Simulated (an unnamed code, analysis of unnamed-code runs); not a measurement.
# Migration in AlGaN2 (P3m1): H transfer from Al to N, charge 0

Aim: the barrier of one jump in AlGaN2 (P3m1) at charge 0: H transfer from Al to N. The model is a cell of 72 host atoms with 1 H put in; H is the atom that moves.

Program: the unnamed code. Level of theory: plane-wave PAW DFT, PBEsol; nudged elastic band between two relaxed defect structures. Results are calculated unless marked as measured.

## Step 1: The starting structure

The cell holds 73 atoms: 18 Al, 18 Ga, 36 N and 1 H. Cell: a = 9.440 Å, b = 9.440 Å, c = 10.193 Å, α = 90.0°, β = 90.0°, γ = 120.0°. It derives from AlGaN2 (space group P3m1). Nearest the centre at fractional (0.278, 0.389, 0.435): H73 at 0.50 Å, Al33 at 1.12 Å, N15 at 1.53 Å, N36 at 1.54 Å, Ga10 at 2.11 Å, Al9 at 2.49 Å, Al41 at 2.49 Å, N7 at 2.70 Å.

Coordinates:

```xyz
73
Lattice="9.4401 0.0000 0.0000 -4.7200 8.1753 0.0000 0.0000 0.0000 10.1926" Properties=species:S:1:pos:R:3 pbc="T T T"
Al    0.0000    0.0000    5.0939
Ga    1.5733    0.9084    2.5339
N     1.5733    0.9084    0.5736
N     0.0000    0.0000    3.1959
Al    0.0000    0.0000   10.1902
Ga    1.5733    0.9084    7.6302
N     1.5733    0.9084    5.6700
N     0.0000    0.0000    8.2923
Al   -1.5733    2.7251    5.0939
Ga    0.0000    3.6335    2.5339
N     0.0000    3.6335    0.5736
N    -1.5733    2.7251    3.1959
Al   -1.5733    2.7251   10.1902
Ga    0.0000    3.6335    7.6302
N     0.0000    3.6335    5.6700
N    -1.5733    2.7251    8.2923
Al   -3.1467    5.4502    5.0939
Ga   -1.5733    6.3586    2.5339
N    -1.5733    6.3586    0.5736
N    -3.1467    5.4502    3.1959
Al   -3.1467    5.4502   10.1902
Ga   -1.5733    6.3586    7.6302
N    -1.5733    6.3586    5.6700
N    -3.1467    5.4502    8.2923
Al    3.1467    0.0000    5.0939
Ga    4.7200    0.9084    2.5339
N     4.7200    0.9084    0.5736
N     3.1467    0.0000    3.1959
Al    3.1467    0.0000   10.1902
Ga    4.7200    0.9084    7.6302
N     4.7200    0.9084    5.6700
N     3.1467    0.0000    8.2923
Al    1.5733    2.7251    5.0939
Ga    3.1467    3.6335    2.5339
N     3.1467    3.6335    0.5736
N     1.5733    2.7251    3.1959
Al    1.5733    2.7251   10.1902
Ga    3.1467    3.6335    7.6302
N     3.1467    3.6335    5.6700
N     1.5733    2.7251    8.2923
Al    0.0000    5.4502    5.0939
Ga    1.5733    6.3586    2.5339
N     1.5733    6.3586    0.5736
N     0.0000    5.4502    3.1959
Al    0.0000    5.4502   10.1902
Ga    1.5733    6.3586    7.6302
N     1.5733    6.3586    5.6700
N     0.0000    5.4502    8.2923
Al    6.2934    0.0000    5.0939
Ga    7.8667    0.9084    2.5339
N     7.8667    0.9084    0.5736
N     6.2934    0.0000    3.1959
Al    6.2934    0.0000   10.1902
Ga    7.8667    0.9084    7.6302
N     7.8667    0.9084    5.6700
N     6.2934    0.0000    8.2923
Al    4.7200    2.7251    5.0939
Ga    6.2934    3.6335    2.5339
N     6.2934    3.6335    0.5736
N     4.7200    2.7251    3.1959
Al    4.7200    2.7251   10.1902
Ga    6.2934    3.6335    7.6302
N     6.2934    3.6335    5.6700
N     4.7200    2.7251    8.2923
Al    3.1467    5.4502    5.0939
Ga    4.7200    6.3586    2.5339
N     4.7200    6.3586    0.5736
N     3.1467    5.4502    3.1959
Al    3.1467    5.4502   10.1902
Ga    4.7200    6.3586    7.6302
N     4.7200    6.3586    5.6700
N     3.1467    5.4502    8.2923
H     1.0441    3.0307    4.0305
```

The cell's shortest repeat is 9.4 Å.

## Step 2: Relaxation of the start point, charge 0

A barrier is counted from a minimum, so both ends are relaxed first. Small random displacements break the symmetry of the ideal sites, so that the defect can distort if it gains by it. The cell holds an odd number of electrons, so the run is spin-polarised with the moment held at 1 μB.

Contents of q0_M1.start/input.yaml:

```yaml
crystal:
  lattice:
    - [9.44005648, 0.0, 0.0]
    - [-4.72002824, 8.17532872, 0.0]
    - [0.0, 0.0, 10.19263602]
  atoms:
    - { symbol: Al, position: [0.0, 0.0, 0.49976451] }
    - { symbol: Ga, position: [0.22222222, 0.11111111, 0.24860215] }
    - { symbol: "N", position: [0.22222222, 0.11111111, 0.05627952] }
    - { symbol: "N", position: [0.0, 0.0, 0.31355382] }
    - { symbol: Al, position: [0.0, 0.0, 0.99976451] }
    - { symbol: Ga, position: [0.22222222, 0.11111111, 0.74860215] }
    - { symbol: "N", position: [0.22222222, 0.11111111, 0.55627952] }
    - { symbol: "N", position: [0.0, 0.0, 0.81355382] }
    - { symbol: Al, position: [0.0, 0.33333333, 0.49976451] }
    - { symbol: Ga, position: [0.22222222, 0.44444444, 0.24860215] }
    - { symbol: "N", position: [0.22222222, 0.44444444, 0.05627952] }
    - { symbol: "N", position: [0.0, 0.33333333, 0.31355382] }
    - { symbol: Al, position: [0.0, 0.33333333, 0.99976451] }
    - { symbol: Ga, position: [0.22222222, 0.44444444, 0.74860215] }
    - { symbol: "N", position: [0.22222222, 0.44444444, 0.55627952] }
    - { symbol: "N", position: [0.0, 0.33333333, 0.81355382] }
    - { symbol: Al, position: [0.0, 0.66666667, 0.49976451] }
    - { symbol: Ga, position: [0.22222222, 0.77777778, 0.24860215] }
    - { symbol: "N", position: [0.22222222, 0.77777778, 0.05627952] }
    - { symbol: "N", position: [0.0, 0.66666667, 0.31355382] }
    - { symbol: Al, position: [0.0, 0.66666667, 0.99976451] }
    - { symbol: Ga, position: [0.22222222, 0.77777778, 0.74860215] }
    - { symbol: "N", position: [0.22222222, 0.77777778, 0.55627952] }
    - { symbol: "N", position: [0.0, 0.66666667, 0.81355382] }
    - { symbol: Al, position: [0.33333333, 0.0, 0.49976451] }
    - { symbol: Ga, position: [0.55555556, 0.11111111, 0.24860215] }
    - { symbol: "N", position: [0.55555556, 0.11111111, 0.05627952] }
    - { symbol: "N", position: [0.33333333, 0.0, 0.31355382] }
    - { symbol: Al, position: [0.33333333, 0.0, 0.99976451] }
    - { symbol: Ga, position: [0.55555556, 0.11111111, 0.74860215] }
    - { symbol: "N", position: [0.55555556, 0.11111111, 0.55627952] }
    - { symbol: "N", position: [0.33333333, 0.0, 0.81355382] }
    - { symbol: Al, position: [0.33333333, 0.33333333, 0.49976451] }
    - { symbol: Ga, position: [0.55555556, 0.44444444, 0.24860215] }
    - { symbol: "N", position: [0.55555556, 0.44444444, 0.05627952] }
    - { symbol: "N", position: [0.33333333, 0.33333333, 0.31355382] }
    - { symbol: Al, position: [0.33333333, 0.33333333, 0.99976451] }
    - { symbol: Ga, position: [0.55555556, 0.44444444, 0.74860215] }
    - { symbol: "N", position: [0.55555556, 0.44444444, 0.55627952] }
    - { symbol: "N", position: [0.33333333, 0.33333333, 0.81355382] }
    - { symbol: Al, position: [0.33333333, 0.66666667, 0.49976451] }
    - { symbol: Ga, position: [0.55555556, 0.77777778, 0.24860215] }
    - { symbol: "N", position: [0.55555556, 0.77777778, 0.05627952] }
    - { symbol: "N", position: [0.33333333, 0.66666667, 0.31355382] }
    - { symbol: Al, position: [0.33333333, 0.66666667, 0.99976451] }
    - { symbol: Ga, position: [0.55555556, 0.77777778, 0.74860215] }
    - { symbol: "N", position: [0.55555556, 0.77777778, 0.55627952] }
    - { symbol: "N", position: [0.33333333, 0.66666667, 0.81355382] }
    - { symbol: Al, position: [0.66666667, 0.0, 0.49976451] }
    - { symbol: Ga, position: [0.88888889, 0.11111111, 0.24860215] }
    - { symbol: "N", position: [0.88888889, 0.11111111, 0.05627952] }
    - { symbol: "N", position: [0.66666667, 0.0, 0.31355382] }
    - { symbol: Al, position: [0.66666667, 0.0, 0.99976451] }
    - { symbol: Ga, position: [0.88888889, 0.11111111, 0.74860215] }
    - { symbol: "N", position: [0.88888889, 0.11111111, 0.55627952] }
    - { symbol: "N", position: [0.66666667, 0.0, 0.81355382] }
    - { symbol: Al, position: [0.66666667, 0.33333333, 0.49976451] }
    - { symbol: Ga, position: [0.88888889, 0.44444444, 0.24860215] }
    - { symbol: "N", position: [0.88888889, 0.44444444, 0.05627952] }
    - { symbol: "N", position: [0.66666667, 0.33333333, 0.31355382] }
    - { symbol: Al, position: [0.66666667, 0.33333333, 0.99976451] }
    - { symbol: Ga, position: [0.88888889, 0.44444444, 0.74860215] }
    - { symbol: "N", position: [0.88888889, 0.44444444, 0.55627952] }
    - { symbol: "N", position: [0.66666667, 0.33333333, 0.81355382] }
    - { symbol: Al, position: [0.66666667, 0.66666667, 0.49976451] }
    - { symbol: Ga, position: [0.88888889, 0.77777778, 0.24860215] }
    - { symbol: "N", position: [0.88888889, 0.77777778, 0.05627952] }
    - { symbol: "N", position: [0.66666667, 0.66666667, 0.31355382] }
    - { symbol: Al, position: [0.66666667, 0.66666667, 0.99976451] }
    - { symbol: Ga, position: [0.88888889, 0.77777778, 0.74860215] }
    - { symbol: "N", position: [0.88888889, 0.77777778, 0.55627952] }
    - { symbol: "N", position: [0.66666667, 0.66666667, 0.81355382] }
    - { symbol: H, position: [0.295954, 0.370712, 0.395431] }
basis:
  ecutwfc: 420
  xc_grid: 2
hamiltonian:
  xc: pbesol
kpoints:
  mp_grid: { grid: [1, 1, 1], shift: [0.25, 0.25, 0.25] }
magnetization:
  spin_polarized: true
  initial_magnetization: 1
  spin_locking: { lock_magnetization: hard }
scf:
  occupations: { method: fixed }
  max_iter: 150
output:
  forces: true
relax:
  f_tol: 0.02
  max_steps: 70
  random_displacement: { amplitude: 0.03, seed: 9844 }
```

Command:

```sh
$ dft run input.yaml --threads 4 --pin off --max-ram 14131MiB --backend cpu --events-out ev --progress --plain --runs-dir out
```

Numbers of over 12 decimals in the logs are rounded to 6 here.

What it wrote:

```text
[... repeated set-up lines and file paths are left out, and long positions are rounded to six places ...]
The last accepted step is kept in <dir> (removed where the run ends without a failure and the disk answers)
Engine: dft, aarch64-unknown-linux-gnu
Pseudopotentials: kind: paw
Pseudopotential: Al, paw, valence charge 3, recommended cutoff 420 eV (normal), Al.paw
Pseudopotential: Ga, paw, valence charge 13, recommended cutoff 420 eV (normal), Ga.paw
Pseudopotential: N, paw, valence charge 5, recommended cutoff 420 eV (normal), N.paw
Pseudopotential: H, paw, valence charge 1, recommended cutoff 420 eV (normal), H.paw
Functional definition: PBEsol
  exchange = pbesol_x
  correlation = pbesol_c
Crystal: 73 atoms, lattice volume = 786.622 Å³
Basis set: ecut = 420 eV, 15335 PW (Γ), exchange–correlation on 128×128×144 points (8 copies of the dense FFT grid, shifted against one another)
Bands: 308, of which v1, the nominal top of the filled ones, is band 235 counted from 1 (234 counted from 0)
Symmetry: 1 space group operations
k-points: 1
Non-local potential: Al, projectors of the file, l = 0: 2, l = 1: 2, l = 2: 1
Non-local potential: Ga, projectors of the file, l = 0: 2, l = 1: 2, l = 2: 3, l = 3: 1
Non-local potential: N, projectors of the file, l = 0: 2, l = 1: 2, l = 2: 1
Non-local potential: H, projectors of the file, l = 0: 2, l = 1: 1
PAW form: soft (Blöchl's): semilocal exchange-correlation on the pseudo side does not see the compensation charge
PAW frozen core: Al, regenerated for the run's functional, and the local potential with it (the file was generated under x = pbe(κ = 0.804, μ = 0.219515), c = pbe(β = 0.066725))
PAW frozen core: Ga, regenerated for the run's functional, and the local potential with it (the file was generated under x = pbe(κ = 0.804, μ = 0.219515), c = pbe(β = 0.066725))
PAW frozen core: N, regenerated for the run's functional, and the local potential with it (the file was generated under x = pbe(κ = 0.804, μ = 0.219515), c = pbe(β = 0.066725))
PAW one-centre angular grid: Al, 110 points (default); XC on 64 Gauss nodes
PAW one-centre angular grid: Ga, 590 points (default); XC on 64 Gauss nodes
PAW one-centre angular grid: N, 110 points (default); XC on 64 Gauss nodes
PAW one-centre angular grid: H, 110 points (default); XC on 64 Gauss nodes
Initial density: superposition of atomic densities (chi_scale 0.1, normalization cell, long waves kept (reshape's long-wave potential 0.13 eV rms))
Starting moments: Σ|m| = 1 μB on 73 of 73 sites
Initial wavefunctions: pseudopotential atomic-orbital guess
Functional: x = pbesol(κ = 0.804, μ = 0.123457), c = pbesol(β = 0.046)
SCF iter   1: F=—  HF=-90560.111894 eV  |F-HF|=—  |Δ(HF+E_count)|=         —  Δρ=5.72e-2 (↑5.63e-2 ↓5.72e-2)  dr2=1.06e2  dr2_m=1.77e-2  M=1.000 μB ∫|m|=1.022 μB  β_m=0.30  ethr=3.10e-3  ⟨swp⟩=5.0  Hψ=2026  notcnv=0  defer=140
preconditioner: auto → Resta (q_TF=auto, 2.503 Å⁻¹)  ε∞=4.0  [insulator: Δε(μ)=0.575 eV  Ē_g=16.505 eV  n_scr=212 (ndim 8)  ℏωp=28.7 eV  f_vac=0.000  ε∞_Penn≈4.0]
spin=Collinear: Resta preconditioning applied to the charge; magnetization (m = ρ↑ − ρ↓) channel mixes plain (no charge-response kernel on spin).
SCF iter   2: F=—  HF=-90537.034510 eV  |F-HF|=—  |Δ(HF+E_count)|=    2.31e1  Δρ=3.18e-2 (↑3.10e-2 ↓3.18e-2)  dr2=2.99e1  dr2_m=2.18e-2  M=1.000 μB ∫|m|=1.021 μB  β_m=0.45  ethr=3.10e-3  ⟨swp⟩=2.0  Hψ=1066  notcnv=0  defer=138
SCF iter   3: F=—  HF=-90528.472631 eV  |F-HF|=—  |Δ(HF+E_count)|=    8.56e0  Δρ=1.18e-2 (↑1.16e-2 ↓1.18e-2)  dr2=2.69e0  dr2_m=5.49e-3  M=1.000 μB ∫|m|=1.039 μB  β_m=0.68  ethr=3.10e-3  ⟨swp⟩=2.0  Hψ=964  notcnv=0  defer=140
SCF iter   4: F=—  HF=-90527.811993 eV  |F-HF|=—  |Δ(HF+E_count)|=   6.61e-1  Δρ=1.97e-3 (↑1.97e-3 ↓1.76e-3)  dr2=1.02e-1  dr2_m=6.76e-4  M=1.000 μB ∫|m|=1.064 μB  β_m=0.69  ethr=5.73e-4  ⟨swp⟩=2.0  Hψ=983  notcnv=0  defer=142
SCF iter   5: F=—  HF=-90527.812445 eV  |F-HF|=—  |Δ(HF+E_count)|=   4.53e-4  Δρ=9.99e-4 (↑9.99e-4 ↓9.83e-4)  dr2=1.95e-2  dr2_m=7.79e-5  M=1.000 μB ∫|m|=1.065 μB  β_m=0.76  ethr=2.17e-5  ⟨swp⟩=3.0  Hψ=1173  notcnv=0  defer=143
SCF iter   6: F=—  HF=-90527.815537 eV  |F-HF|=—  |Δ(HF+E_count)|=   3.09e-3  Δρ=2.42e-4 (↑2.42e-4 ↓2.37e-4)  dr2=1.63e-3  dr2_m=4.80e-6  M=1.000 μB ∫|m|=1.067 μB  β_m=0.73  ethr=4.17e-6  ⟨swp⟩=2.0  Hψ=952  notcnv=0  defer=143
SCF iter   7: F=—  HF=-90527.816421 eV  |F-HF|=—  |Δ(HF+E_count)|=   8.84e-4  Δρ=1.23e-4 (↑1.23e-4 ↓1.18e-4)  dr2=4.81e-4  dr2_m=2.65e-6  M=1.000 μB ∫|m|=1.067 μB  β_m=0.64  ethr=3.47e-7  ⟨swp⟩=2.0  Hψ=1088  notcnv=0  defer=143
SCF iter   8: F=—  HF=-90527.816350 eV  |F-HF|=—  |Δ(HF+E_count)|=   7.08e-5  Δρ=3.57e-5 (↑3.57e-5 ↓3.51e-5)  dr2=3.50e-5  dr2_m=2.62e-7  M=1.000 μB ∫|m|=1.067 μB  β_m=0.82  ethr=1.03e-7  ⟨swp⟩=2.0  Hψ=948  notcnv=0  defer=143
SCF iter   9: F=-90527.816369 eV  HF=-90527.816373 eV  |F-HF|=3.73e-6  |Δ(HF+E_count)|=   2.25e-5  Δρ=1.27e-5 (↑1.27e-5 ↓1.18e-5)  dr2=5.21e-6  dr2_m=4.28e-8  M=1.000 μB ∫|m|=1.067 μB  ethr=2.13e-9  ⟨swp⟩=4.0  Hψ=1672  notcnv=0
SCF 1 converged in 9 iterations: F = -90527.816369 eV  dr2 = 5.21e-6
[...]
relax step   5: F+E_penalty+E_count = -90531.03619268 eV  Δ(F+E_penalty+E_count) = -6.080e-2 eV  max|allowed force component| = 2.297e-1 eV/Å  Δτ_max = 0.2000 Å  (6 SCF iters, dr2 threshold 5.33e-5 eV, accepted)
relax step   6: F+E_penalty+E_count = -90531.12096960 eV  Δ(F+E_penalty+E_count) = -8.478e-2 eV  max|allowed force component| = 3.793e-1 eV/Å  Δτ_max = 0.2000 Å  (7 SCF iters, dr2 threshold 5.96e-6 eV, accepted)
relax step   7: F+E_penalty+E_count = -90531.18592707 eV  Δ(F+E_penalty+E_count) = -6.496e-2 eV  max|allowed force component| = 8.092e-1 eV/Å  Δτ_max = 0.1960 Å  (6 SCF iters, dr2 threshold 1.63e-5 eV, accepted)
relax step   8: F+E_penalty+E_count = -90531.31837604 eV  Δ(F+E_penalty+E_count) = -1.324e-1 eV  max|allowed force component| = 9.691e-1 eV/Å  Δτ_max = 0.1936 Å  (5 SCF iters, dr2 threshold 1.00e-4 eV, accepted)
relax step   9: F+E_penalty+E_count = -90531.57203729 eV  Δ(F+E_penalty+E_count) = -2.537e-1 eV  max|allowed force component| = 7.104e-1 eV/Å  Δτ_max = 0.1969 Å  (6 SCF iters, dr2 threshold 1.00e-4 eV, accepted)
relax step  10: F+E_penalty+E_count = -90531.75203057 eV  Δ(F+E_penalty+E_count) = -1.800e-1 eV  max|allowed force component| = 8.534e-1 eV/Å  Δτ_max = 0.1951 Å  (6 SCF iters, dr2 threshold 1.00e-4 eV, accepted)
relax step  11: F+E_penalty+E_count = -90531.82912598 eV  Δ(F+E_penalty+E_count) = -7.710e-2 eV  max|allowed force component| = 1.222e0 eV/Å  Δτ_max = 0.1281 Å  (5 SCF iters, dr2 threshold 1.00e-4 eV, accepted)
relax step  12: F+E_penalty+E_count = -90532.02050906 eV  Δ(F+E_penalty+E_count) = -1.914e-1 eV  max|allowed force component| = 1.466e0 eV/Å  Δτ_max = 0.2000 Å  (6 SCF iters, dr2 threshold 1.00e-4 eV, accepted)
relax step  13: F+E_penalty+E_count = -90532.31729580 eV  Δ(F+E_penalty+E_count) = -2.968e-1 eV  max|allowed force component| = 5.802e-1 eV/Å  Δτ_max = 0.2000 Å  (6 SCF iters, dr2 threshold 1.00e-4 eV, accepted)
relax step  14: F+E_penalty+E_count = -90532.42035830 eV  Δ(F+E_penalty+E_count) = -1.031e-1 eV  max|allowed force component| = 1.156e-1 eV/Å  Δτ_max = 0.1955 Å  (5 SCF iters, dr2 threshold 5.28e-5 eV, accepted)
relax step  15: F+E_penalty+E_count = -90532.42445578 eV  Δ(F+E_penalty+E_count) = -4.097e-3 eV  max|allowed force component| = 7.119e-2 eV/Å  Δτ_max = 0.0703 Å  (7 SCF iters, dr2 threshold 8.36e-7 eV, accepted)
relax step  16: F+E_penalty+E_count = -90532.42668690 eV  Δ(F+E_penalty+E_count) = -2.231e-3 eV  max|allowed force component| = 2.903e-2 eV/Å  Δτ_max = 0.0342 Å  (7 SCF iters, accepted)
[...]
relax step  17: F+E_penalty+E_count = -90532.42693271 eV  Δ(F+E_penalty+E_count) = -2.458e-4 eV  max|allowed force component| = 1.602e-2 eV/Å  Δτ_max = 0.0025 Å  (5 SCF iters, accepted)
SCF converged after 5 iterations
Magnetization: 1.0000 μB (235.0000 up, 234.0000 down)
Absolute magnetization: 1.0612 μB (∫|ρ↑−ρ↓|, with the PAW one-centre terms)
Spin contamination: 0.0018 ħ² per cell (⟨S²⟩ above its minimum at these occupations)
Per-site moments (μB) at R_I (Å): [(3.09627411541471e-5, 0.783245), (0.00463271, 0.795652), (0.00649449, 0.785179), [... 70 left out ...]
Free energy (F): -90532.426933 eV
Harris-Foulkes:  -90532.426933 eV  (|F-HF|=6.95e-8)
Internal energy: -90532.426933 eV  (E = F + TS)
E sigma→0 (E₀):  -90532.426933 eV
Fermi energy:    9.021581 (↑ 9.021581, ↓ 8.165496) eV
--- Per-component energies (eV) ---
  E_band       = -11.022659
  E_kinetic    = 7307.778835
  E_local      = -46033.357192  (includes V_loc(G=0)·N_el)
  E_nonlocal   = 9562.536184
  E_hartree    = 20896.705172
  E_xc         = -4121.254174
  E_vxc        = -4357.608070  (∫ρ·V_xc dr)
  E_paw        = -47764.482316  (= ΣΔE_a)
  E_vpaw       = -8283.774363  (= ΣTr[D̂ρ^β])
  E_aug_tail   = 0.001398  (compensation charges beyond the density's cutoff)
  E_ewald      = -30397.244500
  E_core_change = 16.889661  (= ΣΔE_core)
  E_smearing   = -0.000000  (= −TS)
  E_closure    = 0.000000  (closes the sum)
  Σ components = -90532.426933   (vs F -90532.426933, Δ=0.00e0)
--- Forces (eV/Å), atoms counted from 1 ---
  atom   1  Al    -0.00378029    -0.00101430     0.00029505
  atom   2  Ga    -0.00040062     0.00140233     0.00154555
  [... 4 atoms left out ...]
  atom   7  N      0.00427781     0.00149177     0.00087823
  [... 1 atom left out ...]
  atom   9  Al     0.00054187    -0.00053151    -0.00063651
  atom  10  Ga    -0.00202475     0.00137521     0.00036701
  [... 1 atom left out ...]
  atom  12  N     -0.00026524    -0.00040133     0.00050190
  [... 2 atoms left out ...]
  atom  15  N      0.00352667     0.00169151     0.00160654
  [... 17 atoms left out ...]
  atom  33  Al    -0.00512928    -0.00270334    -0.00229838
  [... 2 atoms left out ...]
  atom  36  N      0.00047888     0.00098826     0.00221303
  [... 2 atoms left out ...]
  atom  39  N      0.00838570     0.00220603     0.00053234
  [... 1 atom left out ...]
  atom  41  Al    -0.00398073    -0.00262615    -0.00372184
  [... 31 atoms left out ...]
  atom  73  H     -0.00103020     0.00021439    -0.00080259
  max |Σ_I F_I| component: 9.77e-5 eV/Å
--- Relaxed structure (17 steps of the walk, 17 accepted, 0 SCFs on fresh bases) ---
  F+E_penalty+E_count = -90532.42693271 eV   max|allowed force component| = 1.602e-2 eV/Å
  atoms:
    - { symbol: Al, position: [-0.001822, -0.002576, 0.499414] }
    - { symbol: Ga, position: [0.219287, 0.107057, 0.247302] }
    [... 4 atoms left out ...]
    - { symbol: N, position: [0.221004, 0.109303, 0.555332] }
    [... 1 atom left out ...]
    - { symbol: Al, position: [-0.002722, 0.330403, 0.499530] }
    - { symbol: Ga, position: [0.219401, 0.441799, 0.247131] }
    [... 1 atom left out ...]
    - { symbol: N, position: [-0.002121, 0.331062, 0.313150] }
    [... 2 atoms left out ...]
    - { symbol: N, position: [0.216917, 0.439934, 0.558759] }
    [... 17 atoms left out ...]
    - { symbol: Al, position: [0.332904, 0.333714, 0.499251] }
    [... 2 atoms left out ...]
    - { symbol: N, position: [0.330302, 0.329180, 0.311102] }
    [... 2 atoms left out ...]
    - { symbol: N, position: [0.555500, 0.440009, 0.558674] }
    [... 1 atom left out ...]
    - { symbol: Al, position: [0.333008, 0.662686, 0.499283] }
    [... 31 atoms left out ...]
    - { symbol: H, position: [0.442720, 0.552995, 0.418820] }
```

It took 4.8 min on 4 threads of Arm Neoverse V2, shared host; peak memory 2.4 GiB.

Relaxation path:

```tsv
step	energy less that of the first step (eV)	largest force component (eV/Å)
1	0.0000	11.0305
2	-1.9123	5.7073
3	-2.9271	2.0205
4	-3.1590	0.6829
5	-3.2198	0.2297
6	-3.3046	0.3793
7	-3.3696	0.8092
8	-3.5020	0.9691
9	-3.7557	0.7104
10	-3.9357	0.8534
11	-4.0128	1.2224
12	-4.2041	1.4656
13	-4.5009	0.5802
14	-4.6040	0.1156
15	-4.6081	0.0712
16	-4.6103	0.0290
17	-4.6106	0.0160
```

The atoms that moved most (Å, from the sites as typed, ahead of the random displacement, the mean shift of all atoms taken out):

```tsv
atom	dx	dy	dz	length
H73	0.524	1.489	0.240	1.597
N15	-0.030	-0.038	0.027	0.055
N39	0.020	-0.037	0.026	0.049
N36	-0.010	-0.035	-0.023	0.043
Al65	-0.027	-0.033	-0.003	0.043
Ga2	-0.009	-0.034	-0.012	0.037
Al41	0.015	-0.033	-0.003	0.037
N44	-0.021	-0.012	-0.022	0.033
```

Neighbours of H73 at the end:

```tsv
atom	distance (Å)
Al65	1.971
Al33	1.971
Al41	1.972
N68	2.133
N36	2.134
N44	2.138
N39	2.332
N47	2.333
N15	2.333
```

Read from the output:

- free energy: -90532.4269 eV
- total moment: 1 μB
- integral of the absolute spin density: 1.061 μB
- spin contamination: 0.001830
- r.m.s. move of the farther half of the atoms: 0.006869 Å
- largest move from the ideal geometry of this structure, a common shift of the far atoms taken out: 1.619 Å

The relaxation gained 4.611 eV and ended with a largest force component of 0.016 eV/Å.

(Part 1 of 6 ends here.)

[Logs are printed without paths, hosts, clocks, repeated set-up lines and the standing remarks that a program may print on its own settings, such as how far it seeks lower states.]

[Hosts, paths, dates, database ids (printed as entryN), source tags and the programs' standing remarks are cut or masked in the printed files.]
